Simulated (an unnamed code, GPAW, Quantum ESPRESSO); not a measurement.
# Trilayer ABC graphene: surface electronic structure, part 3 of 7

Aim: the bands that angle-resolved photoemission would see on trilayer ABC graphene, and the vacuum level.

What experiments report for this system:
- Work function, 3 ML region: 4.45 eV (threshold X-PEEM, erfc fit, Schottky corrected; furnace (CCS) grown on 6H-SiC(000-1), 3 ML region; local micron-scale region on SiC; graphene electron-doped by interface charge transfer; Schottky-corrected threshold). “Microscopic correlation between chemical and electronic states in epitaxial graphene on SiC(000-1)”, 2011, arxiv:1104.1359.

unnamed code, Quantum ESPRESSO 7.5 and GPAW 26.7.0; DFT, PBEsol, plane-wave PAW, default files, scalar-relativistic (the session's first sound run).

So far, work function, upper face (eV): step 3 (relaxation) 4.32; step 4 (bands by layer) 4.32.

### Step 5. With LDA

This step: DFT, LDA, plane-wave PAW, default files, scalar-relativistic (unnamed code).

The run is repeated with LDA on the same cell, to see how much the levels hang on the functional.

Contents of input.yaml:

```yaml
crystal:
  lattice:
    - [2.4564546491, 0.0, 0.0]
    - [1.228117091, 2.1274157689, 0.0]
    - [0.0, 0.0, 22.0063119638]
  atoms:
    - { symbol: C, position: [0.8609262282, 0.8609262282, 0.65918869] }
    - { symbol: C, position: [0.1942754827, 0.1942754827, 0.659159071] }
    - { symbol: C, position: [0.1850592762, 0.1850592762, 0.50001481] }
    - { symbol: C, position: [0.5184085312, 0.5184085312, 0.49998519] }
    - { symbol: C, position: [0.5091923247, 0.5091923247, 0.340840929] }
    - { symbol: C, position: [0.8425415792, 0.8425415792, 0.34081131] }
kpoints:
  mp_grid: { grid: [18, 18, 1] }
scf:
  occupations: { method: fermi_dirac, width: 0.05 }
  n_extra_bands: 8
hamiltonian:
  xc: lda
  pseudopotentials: { kind: paw }
output:
  forces: true
  write_potential: true
  volumetric_format: []
  eigenstates:
    kpoints:
      - [-0.33333333, 0.33333333, 0.0]
      - [-0.36666667, 0.31666667, 0.0]
      - [-0.4, 0.3, 0.0]
      - [-0.43333333, 0.28333333, 0.0]
      - [-0.46666667, 0.26666667, 0.0]
      - [0.5, 0.25, 0.0]
      # [... 40 more points ...]
      - [-0.36666667, 0.26666667, 0.0]
      - [-0.35, 0.3, 0.0]
    e_range: [-8.0, 4.0]
    unfold:
      supercell_matrix: [[1, 0, 0], [0, 1, 0], [0, 0, 1]]
      layers:
        axis: 3
        edges: [0.159045, 0.420413, 0.420513, 0.579487, 0.579587, 0.840955]
```

On the command line:

```console
dft run input.yaml --threads 4 --pin off --max-ram 12288MiB --backend cpu --events-out ev --progress --plain --runs-dir out
```

Numbers of over 12 decimals in the logs are rounded to 6 here.

What it wrote:

```text
[...]
Crystal: 6 atoms, lattice volume = 115.003 Å³
Basis set: ecut = 420 eV, 2179 PW (Γ)
Bands: 20, of which v1, the nominal top of the filled ones, is band 12 counted from 1 (11 counted from 0)
Symmetry: 4 space group operations
[...]
k-points: 91 of 324
[...]
SCF iter   1: F=—  HF=-1457.834356 eV  |F-HF|=—  |Δ(HF+E_count)|=         —  Δρ=4.32e-3  dr2=8.15e-3  ethr=1.77e-3  ⟨swp⟩=6.8  Hψ=10600  notcnv=0  defer=20
[...]
SCF iter   7: F=-1457.835395 eV  HF=-1457.835395 eV  |F-HF|=5.11e-9  |Δ(HF+E_count)|=   8.05e-8  Δρ=4.25e-6  dr2=1.21e-8  ethr=4.17e-10  ⟨swp⟩=18.7  Hψ=15514  notcnv=0
SCF 1 converged in 7 iterations: F = -1457.835395 eV  dr2 = 1.21e-8
[...]
SCF converged after 7 iterations
Free energy (F): -1457.835395 eV
[...]
Internal energy: -1457.834466 eV  (E = F + TS)
E sigma→0 (E₀):  -1457.834931 eV
Entropy (-TS):   -0.000928 eV (-0.155 meV/atom)
Fermi energy:    0.647763 eV
[...]
--- Forces (eV/Å), atoms counted from 1 ---
  atom   1  C      0.00224691     0.00129733    -0.02206675
  atom   2  C     -0.00310576    -0.00179322    -0.01309450
  atom   3  C      0.00279706     0.00161498     0.00266138
  atom   4  C     -0.00279706    -0.00161498    -0.00266138
  atom   5  C      0.00310576     0.00179322     0.01309450
  atom   6  C     -0.00224691    -0.00129733     0.02206675
  max |Σ_I F_I| component: 0.00e0 eV/Å
--- Band table (eV; the first three rows and the last of 91) ---
  k-point 0: bands = [... 8 lower, -2.3653, -2.3632, -2.3581, -2.3551, 4.0770, 4.4639, 5.2613, 6.1382, ... 4 higher]
  k-point 1: bands = [... 8 lower, -2.6472, -2.5253, -2.5221, -2.5130, 4.1733, 4.5623, 5.3594, 6.2339, ... 4 higher]
  k-point 2: bands = [... 8 lower, -3.4471, -2.9477, -2.9427, -2.9317, 4.4623, 4.8573, 5.6536, 6.5210, ... 4 higher]
  k-point 90: bands = [... 8 lower, -5.7682, -1.9252, -1.7541, -1.5587, 2.0988, 2.3409, 2.4961, 8.1201, ... 4 higher]
```

Run time: 3.1 s. Hardware: 4 threads of Intel Xeon Platinum 8488C (Sapphire Rapids), shared host; peak memory 0.52 GiB; 12 s of CPU time.

This step gave:

```
free energy               : -1457.8354 eV
energy at zero smearing   : -1457.8349 eV
smearing term TS          : 9.28e-4 eV
Fermi energy              : 0.6478 eV
work function, upper face : 4.538 eV
work function, lower face : 4.538 eV
```

A(k,E), total over k along the path and E. Zero: Fermi level.

Ten even steps from '0' (0.0 eV⁻¹) to '9' (8.1 eV⁻¹), each cell a mean:
```
000110000012221000000100000000
000200000000000000000200000000
001100000000000000000120000000
002000000000000000000033321000
011000000000000000000002335300
130000000000000000000000000240
410000000000000000000000000015
500000000000000000000000000005
120000000000000000000000000031
021000000000000000000000000320
002000000000000000000000024200
001100000000000000000023441000
000200000002730000000122100000
000110000049596100000210000000
000021000460005510001200000000
000012002420001351012000000000
000002104300000214321000000000
000001253100000031650000000000
000000344000000033235200000000
000000462100000125100355300000
000003232211111122000000230000
000003301221112211100000021000
```
Columns: k along the path (Å⁻¹) from 0 to 4.03; rows upwards: E (eV) from -7.7 to 3.7.

Peaks of A(k,E) at the labelled points: for each region the eleven nearest the zero at most, each over 6 % of that point's highest, and the highest may be left out; weight and spread sum the levels within three half widths or 0.3 eV, so near peaks share levels. Peaks of the spectral function:

```csv
point,weight on,E (eV),A (1/eV),weight near the peak,rms spread of levels (eV)
K,total,-0.26,8.678,4,0.134
K,total,0,9.226,6,0.219
K,total,0.26,8.633,4,0.135
K,top,-0.26,2.314,1.486,0.126
K,top,0,4.26,2,0.19
K,top,0.26,2.382,1.507,0.128
K,middle,-0.26,4.049,1.028,0.033
K,middle,0.26,3.869,0.986,0.034
Γ,total,-7.12,4.055,1,0
Γ,total,-3.02,23.46,6,0.004
Γ,total,3.42,4.087,1,0
Γ,top,-7.12,1.061,0.258,0
Γ,top,-3.02,7.874,2,0.003
Γ,top,3.42,1.552,0.378,0
Γ,middle,-7.12,1.933,0.485,0
Γ,middle,-3,7.895,2,0.004
Γ,middle,3.42,0.674,0.17,0
M,total,-6.42,11.61,3,0.011
M,total,-2.6,4.67,2,0.101
M,total,-2.4,4.972,3,0.175
M,total,-2.18,4.567,2,0.113
M,total,1.42,4.385,2,0.137
M,total,1.68,4.815,3,0.194
M,total,1.88,4.663,2,0.099
M,top,-6.44,3.882,1,0.009
M,top,-2.6,1.242,0.727,0.094
M,top,-2.4,2.211,1,0.153
M,top,-2.18,1.344,0.765,0.108
M,top,1.42,1.266,0.764,0.132
M,top,1.68,2.156,1,0.171
M,top,1.88,1.254,0.727,0.093
M,middle,-6.42,3.875,1,0.013
M,middle,-2.6,2.185,0.546,0.033
M,middle,-2.18,1.879,0.469,0.04
M,middle,1.42,1.852,0.472,0.054
M,middle,1.88,2.155,0.546,0.036
```

From the Fermi level. Planar mean, electrostatic potential against z:

```csv
z (Å),"planar mean, electrostatic potential (eV)"
0.0,4.54
0.5,4.54
1.0,4.54
1.5,4.54
2.0,4.54
2.5,4.54
3.0,4.54
3.5,4.54
4.0,4.54
4.5,4.54
5.0,4.53
5.5,4.46
6.0,4.11
6.5,2.04
7.0,-9.84
7.5,-28.3
8.0,-9.86
8.5,2.13
9.0,4.12
9.5,4.12
10.0,2.13
10.5,-9.72
11.0,-28.5
11.5,-10.0
12.0,2.07
12.5,4.12
13.0,4.12
13.5,2.20
14.0,-9.56
14.5,-28.2
15.0,-10.1
15.5,1.98
16.0,4.10
16.5,4.46
17.0,4.53
17.5,4.54
18.0,4.54
18.5,4.54
19.0,4.54
19.5,4.54
20.0,4.54
20.5,4.54
21.0,4.54
21.5,4.54
```

Levels are drawn here with a half width of 0.08 eV, so heights of A(k,E) don't compare between steps with other widths.

Side by side:

```csv
quantity,this run,base run,difference
"work function, upper face (eV)",4.5383,4.3162,0.222
"work function, lower face (eV)",4.5383,4.3162,0.222
```

One result that differs is the work function, upper face, 4.54 eV against 4.32 eV.

### Step 6. The same cell in Quantum ESPRESSO

This step: DFT, PBEsol, plane waves, ultrasoft GBRV pseudopotentials, scalar-relativistic (Quantum ESPRESSO 7.5).

The main run's cell is run in Quantum ESPRESSO, with other potentials, to see which digits hang on the program.

Contents of scf.in:

```
&control
  calculation = 'scf'
  prefix = 'pes'
  outdir = './tmp'
  pseudo_dir = './pp'
  tprnfor = .true.
/
&system
  ibrav = 0
  nat = 6
  ntyp = 1
  ecutwfc = 40.0
  ecutrho = 200.0
  occupations = 'smearing'
  nbnd = 20
  smearing = 'fd'
  degauss = 0.00367
/
&electrons
  conv_thr = 3.6e-08
  mixing_beta = 0.3
  electron_maxstep = 120
  mixing_mode = 'local-TF'
/
ATOMIC_SPECIES
C 12.0110 c_pbesol_v1.2.uspp.F.UPF
CELL_PARAMETERS angstrom
 2.456454649 -0.000000000 0.000000000
 1.228117091 2.127415769 0.000000000
 0.000000000 0.000000000 22.006311964
ATOMIC_POSITIONS crystal
C 0.860926228 0.860926228 0.659188690
C 0.194275483 0.194275483 0.659159071
C 0.185059276 0.185059276 0.500014810
C 0.518408531 0.518408531 0.499985190
C 0.509192325 0.509192325 0.340840929
C 0.842541579 0.842541579 0.340811310
K_POINTS automatic
18 18 1 0 0 0
```

On the command line:

```console
OMP_NUM_THREADS=1 mpirun -n 4 pw.x -nk 4 -in scf.in > scf.out
```

What it wrote:

```text
Program PWSCF v.7.5 starts

     This program is part of the open-source Quantum ESPRESSO suite
     for quantum simulation of materials; please cite
         "P. Giannozzi et al., J. Phys.:Condens. Matter 21 395502 (2009);
         "P. Giannozzi et al., J. Phys.:Condens. Matter 29 465901 (2017);
         "P. Giannozzi et al., J. Chem. Phys. 152 154105 (2020);
          URL
     in publications or presentations arising from this work. More details at

     Parallel version (MPI & OpenMP), running on       4 processor cores
     Number of MPI processes:                 4
     Threads/MPI process:                     1

     MPI processes distributed on     1 nodes
     334011 MiB available memory on the printing compute node when the environment starts

     Current dimensions of program PWSCF are:
     Max number of different atomic species (ntypx) = 10
     Max number of k-points (npk) =  40000
     Max angular momentum in pseudopotentials (lmaxx) =  4

     K-points division:     npool     =       4
     Subspace diagonalization in iterative solution of the eigenvalue problem:
     a serial algorithm will be used

     G-vector sticks info
     --------------------
     sticks:   dense  smooth     PW     G-vecs:    dense   smooth      PW
     Sum         301     241     85                37183    26675    5813

     Using Slab Decomposition

     bravais-lattice index     =            0
     lattice parameter (alat)  =       4.6420  a.u.
     unit-cell volume          =     776.0773 (a.u.)^3
     number of atoms/cell      =            6
     number of atomic types    =            1
     number of electrons       =        24.00
     number of Kohn-Sham states=           20
     kinetic-energy cutoff     =      40.0000  Ry
     charge density cutoff     =     200.0000  Ry
     scf convergence threshold =      3.6E-08
     mixing beta               =       0.3000
     number of iterations used =            8  local-TF  mixing
     Exchange-correlation= SLA  PW   PSX  PSC
                           (   1   4  10   8   0   0   0)

     celldm(1)=   4.642027  celldm(2)=   0.000000  celldm(3)=   0.000000
     celldm(4)=   0.000000  celldm(5)=   0.000000  celldm(6)=   0.000000

     crystal axes: (cart. coord. in units of alat)
               a(1) = (   1.000000  -0.000000   0.000000 )
               a(2) = (   0.499955   0.866051   0.000000 )
               a(3) = (   0.000000   0.000000   8.958566 )

     reciprocal axes: (cart. coord. in units 2 pi/alat)
               b(1) = (  1.000000 -0.577281  0.000000 )
               b(2) = (  0.000000  1.154666 -0.000000 )
               b(3) = ( -0.000000  0.000000  0.111625 )

     PseudoPot. # 1 for C  read from file:
     ./pp/c_pbesol_v1.2.uspp.F.UPF
     Pseudo is Ultrasoft + core correction, Zval =  4.0
     Generated by new atomic code, or converted to UPF format
     Using radial grid of  721 points,  4 beta functions with:
                l(1) =   0
                l(2) =   0
                l(3) =   1
                l(4) =   1
     Q(r) pseudized with  8 coefficients,  rinner =    1.100   1.100   1.100

     atomic species   valence    mass     pseudopotential
     C                 4.00    12.01100     C ( 1.00)

     No symmetry found

   Cartesian axes

     site n.     atom                  positions (alat units)
         1        C      tau(   1) = (   1.2913507   0.7456063   5.9053856  )
         2        C      tau(   2) = (   0.2914045   0.1682525   5.9051203  )
         3        C      tau(   3) = (   0.2775806   0.1602708   4.4794159  )
         4        C      tau(   4) = (   0.7775895   0.4489684   4.4791505  )
         5        C      tau(   5) = (   0.7637656   0.4409867   3.0534461  )
         6        C      tau(   6) = (   1.2637746   0.7296842   3.0531807  )

     number of k points=   164  Fermi-Dirac smearing, width (Ry)=  0.0037

     Number of k-points >= 100: set verbosity='high' to print them.

     Dense  grid:    37183 G-vectors     FFT dimensions: (  24,  24, 192)

     Smooth grid:    26675 G-vectors     FFT dimensions: (  20,  20, 180)

     Initial potential from superposition of free atoms

     starting charge      23.9998, renormalised to      24.0000

     negative rho (up, down):  3.535E-04 0.000E+00
     Starting wfcs are   24 randomized atomic wfcs

     Self-consistent Calculation

     iteration #  1     ecut=    40.00 Ry     beta= 0.30
     Davidson diagonalization with overlap
     ethr =  1.00E-02,  avg # of iterations =  5.8

     negative rho (up, down):  3.657E-06 0.000E+00

     total energy              =     -69.02259198 Ry
     estimated scf accuracy    <       0.58458524 Ry

     iteration #  2     ecut=    40.00 Ry     beta= 0.30
     Davidson diagonalization with overlap
     ethr =  2.44E-03,  avg # of iterations =  1.1

     total energy              =     -68.79250194 Ry
     estimated scf accuracy    <       0.38354645 Ry

     iteration #  3     ecut=    40.00 Ry     beta= 0.30
     Davidson diagonalization with overlap
     ethr =  1.60E-03,  avg # of iterations =  3.6

     total energy              =     -68.85765420 Ry
     estimated scf accuracy    <       0.02112783 Ry

     iteration #  4     ecut=    40.00 Ry     beta= 0.30
     Davidson diagonalization with overlap
     ethr =  8.80E-05,  avg # of iterations =  7.2

     total energy              =     -68.85139029 Ry
     estimated scf accuracy    <       0.02762709 Ry

     iteration #  5     ecut=    40.00 Ry     beta= 0.30
     Davidson diagonalization with overlap
     ethr =  8.80E-05,  avg # of iterations =  4.7

     total energy              =     -68.85013318 Ry
     estimated scf accuracy    <       0.00771461 Ry

     iteration #  6     ecut=    40.00 Ry     beta= 0.30
     Davidson diagonalization with overlap
     ethr =  3.21E-05,  avg # of iterations =  7.4

     negative rho (up, down):  7.532E-03 0.000E+00

     total energy              =     -68.84979315 Ry
     estimated scf accuracy    <       0.00465030 Ry

     iteration #  7     ecut=    40.00 Ry     beta= 0.30
     Davidson diagonalization with overlap
     ethr =  1.94E-05,  avg # of iterations =  6.1

     negative rho (up, down):  8.420E-03 0.000E+00

     total energy              =     -68.84966983 Ry
     estimated scf accuracy    <       0.00182704 Ry

     iteration #  8     ecut=    40.00 Ry     beta= 0.30
     Davidson diagonalization with overlap
     ethr =  7.61E-06,  avg # of iterations =  6.9

     negative rho (up, down):  1.075E-02 0.000E+00

     total energy              =     -68.85003738 Ry
     estimated scf accuracy    <       0.00047104 Ry

     iteration #  9     ecut=    40.00 Ry     beta= 0.30
     Davidson diagonalization with overlap
     ethr =  1.96E-06,  avg # of iterations =  7.8

     negative rho (up, down):  2.182E-03 0.000E+00

     total energy              =     -68.84963893 Ry
     estimated scf accuracy    <       0.00089455 Ry

     iteration # 10     ecut=    40.00 Ry     beta= 0.30
     Davidson diagonalization with overlap
     c_bands:  1 eigenvalues not converged
     ethr =  1.96E-06,  avg # of iterations =  7.5

     negative rho (up, down):  1.308E-03 0.000E+00

     total energy              =     -68.84977914 Ry
     estimated scf accuracy    <       0.00004689 Ry

     iteration # 11     ecut=    40.00 Ry     beta= 0.30
     Davidson diagonalization with overlap
     ethr =  1.95E-07,  avg # of iterations =  5.9

     negative rho (up, down):  9.023E-04 0.000E+00

     total energy              =     -68.84978486 Ry
     estimated scf accuracy    <       0.00001960 Ry

     iteration # 12     ecut=    40.00 Ry     beta= 0.30
     Davidson diagonalization with overlap
     ethr =  8.17E-08,  avg # of iterations =  3.9

     negative rho (up, down):  3.032E-04 0.000E+00

     total energy              =     -68.84976332 Ry
     estimated scf accuracy    <       0.00003574 Ry

     iteration # 13     ecut=    40.00 Ry     beta= 0.30
     Davidson diagonalization with overlap
     ethr =  8.17E-08,  avg # of iterations =  8.3

     negative rho (up, down):  2.879E-04 0.000E+00

     total energy              =     -68.84976534 Ry
     estimated scf accuracy    <       0.00000262 Ry

     iteration # 14     ecut=    40.00 Ry     beta= 0.30
     Davidson diagonalization with overlap
     c_bands:  1 eigenvalues not converged
     ethr =  1.09E-08,  avg # of iterations =  4.5

     negative rho (up, down):  1.587E-04 0.000E+00

     total energy              =     -68.84976421 Ry
     estimated scf accuracy    <       0.00000052 Ry

     iteration # 15     ecut=    40.00 Ry     beta= 0.30
     Davidson diagonalization with overlap
     ethr =  2.16E-09,  avg # of iterations =  2.0

     negative rho (up, down):  1.521E-04 0.000E+00

     total energy              =     -68.84976425 Ry
     estimated scf accuracy    <       0.00000009 Ry

     iteration # 16     ecut=    40.00 Ry     beta= 0.30
     Davidson diagonalization with overlap
     ethr =  3.90E-10,  avg # of iterations =  1.8

     negative rho (up, down):  1.268E-04 0.000E+00

     End of self-consistent calculation

     Number of k-points >= 100: set verbosity='high' to print the bands.

     the Fermi energy is     0.8674 ev

!    total energy              =     -68.84976429 Ry
     estimated scf accuracy    <       0.00000002 Ry
     smearing contrib. (-TS)   =      -0.00006848 Ry
     internal energy E=F+TS    =     -68.84969580 Ry

     The total energy is F=E-TS. E is the sum of the following terms:
     one-electron contribution =    -820.18810401 Ry
     hartree contribution      =     416.52570477 Ry
     xc contribution           =     -21.65807711 Ry
     ewald contribution        =     356.47078055 Ry

     convergence has been achieved in  16 iterations

     negative rho (up, down):  1.268E-04 0.000E+00

     Forces acting on atoms (cartesian axes, Ry/au):

     atom    1 type  1   force =     0.00008636    0.00004986    0.00006546
     atom    2 type  1   force =    -0.00011904   -0.00006869    0.00045384
     atom    3 type  1   force =     0.00010637    0.00006141    0.00004353
     atom    4 type  1   force =    -0.00010268   -0.00005928   -0.00004249
     atom    5 type  1   force =     0.00011783    0.00006797   -0.00045445
     atom    6 type  1   force =    -0.00008885   -0.00005127   -0.00006590

     Total force =     0.000715     Total SCF correction =     0.000232
     SCF correction compared to forces is large: reduce conv_thr to get better values

     XML data file, charge density, pseudopotentials, collected wavefunctions

     Called by init_run:

     Called by electrons:

     Called by c_bands:

     Called by *egterg:

     Called by h_psi:

     General routines

     Parallel routines

=------------------------------------------------------------------------------=
   JOB DONE.
=------------------------------------------------------------------------------=
```

Numbers from this step:

```yaml
free_energy: -936.7488 eV
fermi_energy: 0.8674 eV
```

[end of part 3 of 7]

[Logs are printed without paths, hosts, clocks, repeated set-up lines and the standing remarks that a program may print on its own settings, such as how far it seeks lower states.]

[Hosts, paths, dates, database ids (printed as entryN), source tags and the programs' standing remarks are cut or masked in the printed files.]

[Maps of the electrostatic potential energy from the unnamed code leave out the sawtooth potential of an applied field or a dipole correction, so their vacuum need not be flat; work functions include it.]
